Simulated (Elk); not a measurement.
# AlAs: convergence and level of theory in optics

How far do the settings move the optical read-outs of AlAs?

Method: DFT, PBE, all-electron APW+lo, Dirac cores, scalar-relativistic bands, independent-particle optical response without local fields, in Elk 11.2.3 (patched build).

## Step 1: The structure

Symmetry: F-43m, No. 216, cubic system. The conventional cell has a = 5.661 Å, b = 5.661 Å, c = 5.661 Å, α = 90.00°, β = 90.00°, γ = 90.00°. Nearest to As lie 4 Al at 2.45 Å. Nearest to Al lie 4 As at 2.45 Å. Farther neighbours are not listed.

Structure file:

```cif
data_structure
_symmetry_space_group_name_H-M 'P 1'
_symmetry_Int_Tables_number 1
_cell_length_a 4.0028
_cell_length_b 4.0028
_cell_length_c 4.0028
_cell_angle_alpha 60.000
_cell_angle_beta 60.000
_cell_angle_gamma 60.000
_cell_volume 45.35
loop_
_atom_site_label
_atom_site_type_symbol
_atom_site_fract_x
_atom_site_fract_y
_atom_site_fract_z
_atom_site_occupancy
As1 As 0.75000 0.75000 0.75000 1
Al2 Al 0.00000 0.00000 0.00000 1
```

## Step 2: Ground state

First the ground state: is it a metal or has it a gap?

This step: DFT, PBE, all-electron APW+lo, Dirac cores, scalar-relativistic bands, ground state (Elk 11.2.3 (patched build)).

Contents of elk.in:

```
tasks
  0
  120

xctype
  20

nempty
  12

lorbcnd
  .true.

rgkmax
  7.0

swidth
  0.0018375

maxscl
  100

epsengy
  1e-05

sppath
  './'

avec
  0.000000000000 5.348680823141 5.348680823141
  5.348680823141 0.000000000000 5.348680823141
  5.348680823141 5.348680823141 0.000000000000

atoms
  2
  'As.in'
  1
  0.750000000000 0.750000000000 0.750000000000   0.000 0.000 0.000
  'Al.in'
  1
  0.000000000000 0.000000000000 0.000000000000   0.000 0.000 0.000

ngridk
  11 11 11
```

The run is started by

```
$ OMP_NUM_THREADS=4 elk
```

Numbers of over 12 decimals in the logs are rounded to 6 here.

Output:

```text
┌─────────────────────────┐
│ Elk code version 11.2.3 │
└─────────────────────────┘

All units are atomic (Hartree, Bohr, etc.)

┌─────────────────────────────────────────────────┐
│ Ground-state run starting from atomic densities │
└─────────────────────────────────────────────────┘

Lattice vectors :
   0.000000000       5.348680823       5.348680823
   5.348680823       0.000000000       5.348680823
   5.348680823       5.348680823       0.000000000

Reciprocal lattice vectors :
 -0.5873584081      0.5873584081      0.5873584081
[...]
species : 1 (As)
   atom 1                    :    31.66850903     (  0.1535827882E-03)
  species : 2 (Al)
   atom 1                    :    11.22261811     (  0.4921404527E-03)
 total in muffin-tins        :    42.89112714
 total calculated charge     :    45.99928184
 total charge                :    46.00000000
 error                       :   0.7181617632E-03

┌──────────────────────────────┐
│ Self-consistent loop stopped │
└──────────────────────────────┘

Warning : core states of species 1 leak from the muffin-tin :   0.1535827882E-03

Warning : core states of species 2 leak from the muffin-tin :   0.4921404527E-03

Wrote STATE.OUT
[key lines of the parts left out:]
total energy                :     -2503.9523967299
```

Elapsed: 9.8 s, on 4 threads of AMD EPYC 9B45 (Zen 5), shared host; peak memory 0.1 GiB; 33 s of CPU time.

This step gave:

- total energy: -2504 Ha
- Fermi energy: 4.977 eV
- DOS at the Fermi level: 1.42e-7 states/eV/cell
- gap on the k-mesh: 1.495 eV
- direct gap on the mesh: 2.058 eV

There is a gap, 1.49 eV on this mesh (points off the mesh can give less), so no carriers' term is needed.

## Step 3: Independent particles

With the density converged, the vertical transitions are summed over the zone.

This step: DFT, PBE, all-electron APW+lo, Dirac cores, scalar-relativistic bands, independent-particle optical response without local fields (Elk 11.2.3 (patched build)).

elk.in: that of step 2 with these lines changed.

```diff
@@ -1,4 +1,6 @@
 tasks
-  0
-  120
+  121
+
+optcomp
+  1 1
 
@@ -17,9 +19,7 @@
 swidth
-  0.0018375
+  0.0055124
 
-maxscl
-  100
-
-epsengy
-  1e-05
+wplot
+  400 100 0
+  0.0 0.51449
```

The run is started by

```
$ OMP_NUM_THREADS=4 elk
```

Output:

```text
┌─────────────────────────────────┐
│ Elk code version 11.2.3 started │
└─────────────────────────────────┘

Info(readinput): the functional depends on the density's gradient
 muffin-tin radial points multiplied by    2.00000
 (not where nrmtscf is given)

┌────────────────────┐
│ Current task : 121 │
└────────────────────┘
Info(checkmt): changed muffin-tin radius of species 1 (As) from   2.4000 to   2.3907
Info(checkmt): changed muffin-tin radius of species 2 (Al) from   2.2000 to   2.1914

Info(findsymcrys): atomic basis shift (lattice) :
  0.2500000000      0.2500000000      0.2500000000
See GEOMETRY.OUT for new atomic positions

Info(dielectric):
 dielectric tensor written to EPSILON_ij.OUT
 optical conductivity written to SIGMA_ij.OUT
 for components
  i = 1, j = 1

┌──────────────────┐
│ Elk code stopped │
└──────────────────┘
```

The job ended after 1.3 s (4 threads; peak memory 0.04 GiB).

Read-outs, printed or worked out from the files:

```
electronic dielectric constant ε∞, mean over x, y and z (by symmetry where fewer were run) : 9.893
main peak of Im epsilon, first axis                                                        : 4.229 eV
```

Values under the direct gap are tails of Lorentzian lines. Im ε, E ∥ x against photon energy; read off at these points:

```csv
photon energy (eV),"Im ε, E ∥ x"
0.00,0
0.50,0.0782
1.00,0.177
1.50,0.346
2.00,1.10
2.50,1.84
3.00,8.03
3.50,12.3
4.00,21.5
4.24,28.4
4.50,19.0
5.00,16.9
5.50,13.3
6.00,6.71
6.50,5.61
7.00,5.17
7.50,3.57
8.00,2.78
8.50,2.10
9.00,2.03
9.50,1.32
10.00,1.47
10.50,0.879
11.00,0.846
11.50,0.523
12.00,0.572
12.50,0.407
13.00,0.397
13.50,0.326
```

The Im ε, E ∥ x has its highest peak at 4.24 eV. 

## Step 4: Scissors of 0.25 eV

A scissors shift moves all empty bands up rigidly, as a cheap stand-in for the quasiparticle correction.

elk.in: that of step 3 with these lines changed.

```diff
@@ -25,2 +25,5 @@
 
+scissor
+  0.009187
+
 sppath
```

The run is started by

```
$ OMP_NUM_THREADS=4 elk
```

Output:

```text
┌─────────────────────────────────┐
│ Elk code version 11.2.3 started │
└─────────────────────────────────┘

Info(readinput): the functional depends on the density's gradient
 muffin-tin radial points multiplied by    2.00000
 (not where nrmtscf is given)

┌────────────────────┐
│ Current task : 121 │
└────────────────────┘
Info(checkmt): changed muffin-tin radius of species 1 (As) from   2.4000 to   2.3907
Info(checkmt): changed muffin-tin radius of species 2 (Al) from   2.2000 to   2.1914

Info(findsymcrys): atomic basis shift (lattice) :
  0.2500000000      0.2500000000      0.2500000000
See GEOMETRY.OUT for new atomic positions

Info(dielectric):
 dielectric tensor written to EPSILON_ij.OUT
 optical conductivity written to SIGMA_ij.OUT
 for components
  i = 1, j = 1

┌──────────────────┐
│ Elk code stopped │
└──────────────────┘
```

The job ended after 1.3 s (4 threads; peak memory 0.04 GiB; 5 s of CPU time).

Read-outs, printed or worked out from the files:

- electronic dielectric constant ε∞, mean over x, y and z (by symmetry where fewer were run): 9.415
- main peak of Im epsilon, first axis: 4.479 eV

The runs together. Table of Im ε by photon energy; read off at these points:

```csv
photon energy (eV),base run,scissors of 0.25 eV
0.00,0,0
0.50,0.0782,0.0642
1.00,0.177,0.142
1.50,0.346,0.261
2.00,1.10,0.543
2.50,1.84,1.15
3.00,8.03,4.34
3.50,12.3,8.05
4.00,21.5,15.3
4.24,28.4,21.3
4.50,19.0,28.3
5.00,16.9,15.5
5.50,13.3,13.7
6.00,6.71,7.87
6.50,5.61,7.34
7.00,5.17,4.93
7.50,3.57,4.09
8.00,2.78,3.68
8.50,2.10,2.07
9.00,2.03,2.10
9.50,1.32,1.66
10.00,1.47,1.45
10.50,0.879,0.944
11.00,0.846,0.745
11.50,0.523,0.719
12.00,0.572,0.548
12.50,0.407,0.472
13.00,0.397,0.398
13.50,0.326,0.335
```

ε∞ goes from 9.89 to 9.41 and the main peak goes from 4.23 to 4.48 eV, at about the same cost with the bands' step included (this step alone took 1.3 s, against 1.3 s).

## Step 5: Scissors of 0.5 eV

elk.in: that of step 4 with these lines changed.

```diff
@@ -26,3 +26,3 @@
 scissor
-  0.009187
+  0.018375
```

The run is started by

```
$ OMP_NUM_THREADS=4 elk
```

Output:

```text
┌─────────────────────────────────┐
│ Elk code version 11.2.3 started │
└─────────────────────────────────┘

Info(readinput): the functional depends on the density's gradient
 muffin-tin radial points multiplied by    2.00000
 (not where nrmtscf is given)

┌────────────────────┐
│ Current task : 121 │
└────────────────────┘
Info(checkmt): changed muffin-tin radius of species 1 (As) from   2.4000 to   2.3907
Info(checkmt): changed muffin-tin radius of species 2 (Al) from   2.2000 to   2.1914

Info(findsymcrys): atomic basis shift (lattice) :
  0.2500000000      0.2500000000      0.2500000000
See GEOMETRY.OUT for new atomic positions

Info(dielectric):
 dielectric tensor written to EPSILON_ij.OUT
 optical conductivity written to SIGMA_ij.OUT
 for components
  i = 1, j = 1

┌──────────────────┐
│ Elk code stopped │
└──────────────────┘
```

It took 1.3 s on 4 threads; peak memory 0.04 GiB.

This step gave:

```
electronic dielectric constant ε∞, mean over x, y and z (by symmetry where fewer were run) : 8.989
main peak of Im epsilon, first axis                                                        : 4.729 eV
```

The runs together. The Im ε by photon energy; read off at these points:

```csv
photon energy (eV),base run,scissors of 0.5 eV
0.00,0,0
0.50,0.0782,0.0536
1.00,0.177,0.117
1.50,0.346,0.206
2.00,1.10,0.369
2.50,1.84,1.12
3.00,8.03,1.85
3.50,12.3,8.07
4.00,21.5,12.3
4.24,28.4,15.1
4.50,19.0,21.5
4.72,15.3,28.4
5.00,16.9,19.0
5.50,13.3,16.9
6.00,6.71,13.3
6.50,5.61,6.71
7.00,5.17,5.60
7.50,3.57,5.17
8.00,2.78,3.57
8.50,2.10,2.79
9.00,2.03,2.10
9.50,1.32,2.04
10.00,1.47,1.32
10.50,0.879,1.47
11.00,0.846,0.880
11.50,0.523,0.847
12.00,0.572,0.523
12.50,0.407,0.574
13.00,0.397,0.408
13.50,0.326,0.398
```

ε∞ goes from 9.89 to 8.99 and the main peak goes from 4.23 to 4.73 eV, at about the same cost with the bands' step included (this step alone took 1.3 s, against 1.3 s).

## Step 6: Scissors of 0.75 eV

elk.in: that of step 5 with these lines changed.

```diff
@@ -26,3 +26,3 @@
 scissor
-  0.018375
+  0.027562
```

The run is started by

```
$ OMP_NUM_THREADS=4 elk
```

Output:

```text
┌─────────────────────────────────┐
│ Elk code version 11.2.3 started │
└─────────────────────────────────┘

Info(readinput): the functional depends on the density's gradient
 muffin-tin radial points multiplied by    2.00000
 (not where nrmtscf is given)

┌────────────────────┐
│ Current task : 121 │
└────────────────────┘
Info(checkmt): changed muffin-tin radius of species 1 (As) from   2.4000 to   2.3907
Info(checkmt): changed muffin-tin radius of species 2 (Al) from   2.2000 to   2.1914

Info(findsymcrys): atomic basis shift (lattice) :
  0.2500000000      0.2500000000      0.2500000000
See GEOMETRY.OUT for new atomic positions

Info(dielectric):
 dielectric tensor written to EPSILON_ij.OUT
 optical conductivity written to SIGMA_ij.OUT
 for components
  i = 1, j = 1

┌──────────────────┐
│ Elk code stopped │
└──────────────────┘
```

It took 1.3 s on 4 threads; peak memory 0.04 GiB; 5 s of CPU time.

Numbers from this step:

```
electronic dielectric constant ε∞, mean over x, y and z (by symmetry where fewer were run) : 8.606
main peak of Im epsilon, first axis                                                        : 4.979 eV
```

The runs together. Im ε against photon energy; read off at these points:

```csv
photon energy (eV),base run,scissors of 0.75 eV
0.00,0,0
0.50,0.0782,0.0453
1.00,0.177,0.0976
1.50,0.346,0.168
2.00,1.10,0.280
2.50,1.84,0.559
3.00,8.03,1.16
3.50,12.3,4.36
4.00,21.5,8.07
4.24,28.4,12.1
4.50,19.0,15.3
5.00,16.9,28.3
5.50,13.3,15.5
6.00,6.71,13.7
6.50,5.61,7.88
7.00,5.17,7.34
7.50,3.57,4.94
8.00,2.78,4.09
8.50,2.10,3.68
9.00,2.03,2.07
9.50,1.32,2.10
10.00,1.47,1.66
10.50,0.879,1.45
11.00,0.846,0.946
11.50,0.523,0.747
12.00,0.572,0.721
12.50,0.407,0.549
13.00,0.397,0.473
13.50,0.326,0.399
```

ε∞ goes from 9.89 to 8.61 and the main peak goes from 4.23 to 4.98 eV, at about the same cost with the bands' step included (this step alone took 1.3 s, against 1.3 s).

## Step 7: Scissors of 1 eV

The gap is opened by hand; the transitions move up and the static response falls.

elk.in: that of step 6 with these lines changed.

```diff
@@ -26,3 +26,3 @@
 scissor
-  0.027562
+  0.036749
```

The run is started by

```
$ OMP_NUM_THREADS=4 elk
```

Output:

```text
┌─────────────────────────────────┐
│ Elk code version 11.2.3 started │
└─────────────────────────────────┘

Info(readinput): the functional depends on the density's gradient
 muffin-tin radial points multiplied by    2.00000
 (not where nrmtscf is given)

┌────────────────────┐
│ Current task : 121 │
└────────────────────┘
Info(checkmt): changed muffin-tin radius of species 1 (As) from   2.4000 to   2.3907
Info(checkmt): changed muffin-tin radius of species 2 (Al) from   2.2000 to   2.1914

Info(findsymcrys): atomic basis shift (lattice) :
  0.2500000000      0.2500000000      0.2500000000
See GEOMETRY.OUT for new atomic positions

Info(dielectric):
 dielectric tensor written to EPSILON_ij.OUT
 optical conductivity written to SIGMA_ij.OUT
 for components
  i = 1, j = 1

┌──────────────────┐
│ Elk code stopped │
└──────────────────┘
```

It took 1.3 s on 4 threads; peak memory 0.04 GiB.

Numbers from this step:

* electronic dielectric constant ε∞, mean over x, y and z (by symmetry where fewer were run): 8.260
* main peak of Im epsilon, first axis: 5.229 eV

The runs together. The Im ε by photon energy; read off at these points:

```csv
photon energy (eV),base run,scissors of 1 eV
0.00,0,0
0.50,0.0782,0.0387
1.00,0.177,0.0826
1.50,0.346,0.139
2.00,1.10,0.224
2.50,1.84,0.383
3.00,8.03,1.13
3.50,12.3,1.85
4.00,21.5,8.05
4.24,28.4,8.10
4.50,19.0,12.3
5.00,16.9,21.5
5.21,13.9,28.3
5.50,13.3,19.0
6.00,6.71,16.9
6.50,5.61,13.3
7.00,5.17,6.71
7.50,3.57,5.62
8.00,2.78,5.18
8.50,2.10,3.58
9.00,2.03,2.79
9.50,1.32,2.10
10.00,1.47,2.04
10.50,0.879,1.32
11.00,0.846,1.47
11.50,0.523,0.881
12.00,0.572,0.849
12.50,0.407,0.525
13.00,0.397,0.574
13.50,0.326,0.409
```

ε∞ goes from 9.89 to 8.26 and the main peak goes from 4.23 to 5.23 eV, at about the same cost with the bands' step included (this step alone took 1.3 s, against 1.3 s).

## Step 8: Scissors of 1.5 eV

elk.in: that of step 7 with these lines changed.

```diff
@@ -26,3 +26,3 @@
 scissor
-  0.036749
+  0.055124
```

The run is started by

```
$ OMP_NUM_THREADS=4 elk
```

Output:

```text
┌─────────────────────────────────┐
│ Elk code version 11.2.3 started │
└─────────────────────────────────┘

Info(readinput): the functional depends on the density's gradient
 muffin-tin radial points multiplied by    2.00000
 (not where nrmtscf is given)

┌────────────────────┐
│ Current task : 121 │
└────────────────────┘
Info(checkmt): changed muffin-tin radius of species 1 (As) from   2.4000 to   2.3907
Info(checkmt): changed muffin-tin radius of species 2 (Al) from   2.2000 to   2.1914

Info(findsymcrys): atomic basis shift (lattice) :
  0.2500000000      0.2500000000      0.2500000000
See GEOMETRY.OUT for new atomic positions

Info(dielectric):
 dielectric tensor written to EPSILON_ij.OUT
 optical conductivity written to SIGMA_ij.OUT
 for components
  i = 1, j = 1

┌──────────────────┐
│ Elk code stopped │
└──────────────────┘
```

It took 1.3 s on 4 threads; peak memory 0.04 GiB; 5.1 s of CPU time.

Numbers from this step:

- electronic dielectric constant ε∞, mean over x, y and z (by symmetry where fewer were run): 7.659
- main peak of Im epsilon, first axis: 5.730 eV

The runs together. Im ε against photon energy; read off at these points:

```csv
photon energy (eV),base run,scissors of 1.5 eV
0.00,0,0
0.50,0.0782,0.0290
1.00,0.177,0.0611
1.50,0.346,0.100
2.00,1.10,0.153
2.50,1.84,0.235
3.00,8.03,0.393
3.50,12.3,1.14
4.00,21.5,1.87
4.24,28.4,4.30
4.50,19.0,8.05
5.00,16.9,12.3
5.50,13.3,21.6
5.74,7.95,28.5
6.00,6.71,19.0
6.50,5.61,16.9
7.00,5.17,13.4
7.50,3.57,6.72
8.00,2.78,5.62
8.50,2.10,5.18
9.00,2.03,3.58
9.50,1.32,2.79
10.00,1.47,2.11
10.50,0.879,2.04
11.00,0.846,1.33
11.50,0.523,1.47
12.00,0.572,0.883
12.50,0.407,0.850
13.00,0.397,0.526
13.50,0.326,0.575
```

ε∞ goes from 9.89 to 7.66 and the main peak goes from 4.23 to 5.73 eV, at about the same cost with the bands' step included (this step alone took 1.3 s, against 1.3 s).

## Step 9: Scissors of 2 eV

elk.in: that of step 8 with these lines changed.

```diff
@@ -26,3 +26,3 @@
 scissor
-  0.055124
+  0.073499
```

The run is started by

```
$ OMP_NUM_THREADS=4 elk
```

Output:

```text
┌─────────────────────────────────┐
│ Elk code version 11.2.3 started │
└─────────────────────────────────┘

Info(readinput): the functional depends on the density's gradient
 muffin-tin radial points multiplied by    2.00000
 (not where nrmtscf is given)

┌────────────────────┐
│ Current task : 121 │
└────────────────────┘
Info(checkmt): changed muffin-tin radius of species 1 (As) from   2.4000 to   2.3907
Info(checkmt): changed muffin-tin radius of species 2 (Al) from   2.2000 to   2.1914

Info(findsymcrys): atomic basis shift (lattice) :
  0.2500000000      0.2500000000      0.2500000000
See GEOMETRY.OUT for new atomic positions

Info(dielectric):
 dielectric tensor written to EPSILON_ij.OUT
 optical conductivity written to SIGMA_ij.OUT
 for components
  i = 1, j = 1

┌──────────────────┐
│ Elk code stopped │
└──────────────────┘
```

It took 1.3 s on 4 threads; peak memory 0.04 GiB.

Numbers from this step:

```
electronic dielectric constant ε∞, mean over x, y and z (by symmetry where fewer were run) : 7.153
main peak of Im epsilon, first axis                                                        : 6.229 eV
```

The runs together. Table of Im ε by photon energy; read off at these points:

```csv
photon energy (eV),base run,scissors of 2 eV
0.00,0,0
0.50,0.0782,0.0224
1.00,0.177,0.0467
1.50,0.346,0.0753
2.00,1.10,0.112
2.50,1.84,0.163
3.00,8.03,0.243
3.50,12.3,0.399
4.00,21.5,1.15
4.24,28.4,1.18
4.50,19.0,1.87
5.00,16.9,8.07
5.50,13.3,12.3
6.00,6.71,21.6
6.23,7.38,28.5
6.50,5.61,19.0
7.00,5.17,17.0
7.50,3.57,13.3
8.00,2.78,6.72
8.50,2.10,5.62
9.00,2.03,5.18
9.50,1.32,3.58
10.00,1.47,2.79
10.50,0.879,2.11
11.00,0.846,2.04
11.50,0.523,1.33
12.00,0.572,1.48
12.50,0.407,0.883
13.00,0.397,0.850
13.50,0.326,0.527
```

ε∞ goes from 9.89 to 7.15 and the main peak goes from 4.23 to 6.23 eV, at about the same cost with the bands' step included (this step alone took 1.3 s, against 1.3 s).

## Step 10: Scissors of 3 eV

elk.in: that of step 9 with these lines changed.

```diff
@@ -26,3 +26,3 @@
 scissor
-  0.073499
+  0.110248
```

The run is started by

```
$ OMP_NUM_THREADS=4 elk
```

Output:

```text
┌─────────────────────────────────┐
│ Elk code version 11.2.3 started │
└─────────────────────────────────┘

Info(readinput): the functional depends on the density's gradient
 muffin-tin radial points multiplied by    2.00000
 (not where nrmtscf is given)

┌────────────────────┐
│ Current task : 121 │
└────────────────────┘
Info(checkmt): changed muffin-tin radius of species 1 (As) from   2.4000 to   2.3907
Info(checkmt): changed muffin-tin radius of species 2 (Al) from   2.2000 to   2.1914

Info(findsymcrys): atomic basis shift (lattice) :
  0.2500000000      0.2500000000      0.2500000000
See GEOMETRY.OUT for new atomic positions

Info(dielectric):
 dielectric tensor written to EPSILON_ij.OUT
 optical conductivity written to SIGMA_ij.OUT
 for components
  i = 1, j = 1

┌──────────────────┐
│ Elk code stopped │
└──────────────────┘
```

Wall time 1.3 s (4 threads); peak memory 0.04 GiB.

This step gave:

```
electronic dielectric constant ε∞, mean over x, y and z (by symmetry where fewer were run) : 6.348
main peak of Im epsilon, first axis                                                        : 7.229 eV
```

The runs together. Table of Im ε by photon energy; read off at these points:

```csv
photon energy (eV),base run,scissors of 3 eV
0.00,0,0
0.50,0.0782,0.0142
1.00,0.177,0.0293
1.50,0.346,0.0462
2.00,1.10,0.0664
2.50,1.84,0.0918
3.00,8.03,0.126
3.50,12.3,0.175
4.00,21.5,0.254
4.24,28.4,0.312
4.50,19.0,0.408
5.00,16.9,1.16
5.50,13.3,1.88
6.00,6.71,8.06
6.50,5.61,12.3
7.00,5.17,21.5
7.24,4.12,28.4
7.50,3.57,19.0
8.00,2.78,16.9
8.50,2.10,13.3
9.00,2.03,6.72
9.50,1.32,5.63
10.00,1.47,5.18
10.50,0.879,3.58
11.00,0.846,2.79
11.50,0.523,2.11
12.00,0.572,2.04
12.50,0.407,1.33
13.00,0.397,1.48
13.50,0.326,0.885
```

ε∞ goes from 9.89 to 6.35 and the main peak goes from 4.23 to 7.23 eV, at about the same cost with the bands' step included (this step alone took 1.3 s, against 1.3 s).

(Part 1 of 2 ends here.)

[Machine, clock and banner lines and Python warnings are left out of the logs.]

[Logs are printed without paths, hosts, clocks, repeated set-up lines and the standing remarks that a program may print on its own settings, such as how far it seeks lower states.]

[Hosts, paths, dates, database ids (printed as entryN), source tags and the programs' standing remarks are cut or masked in the printed files.]
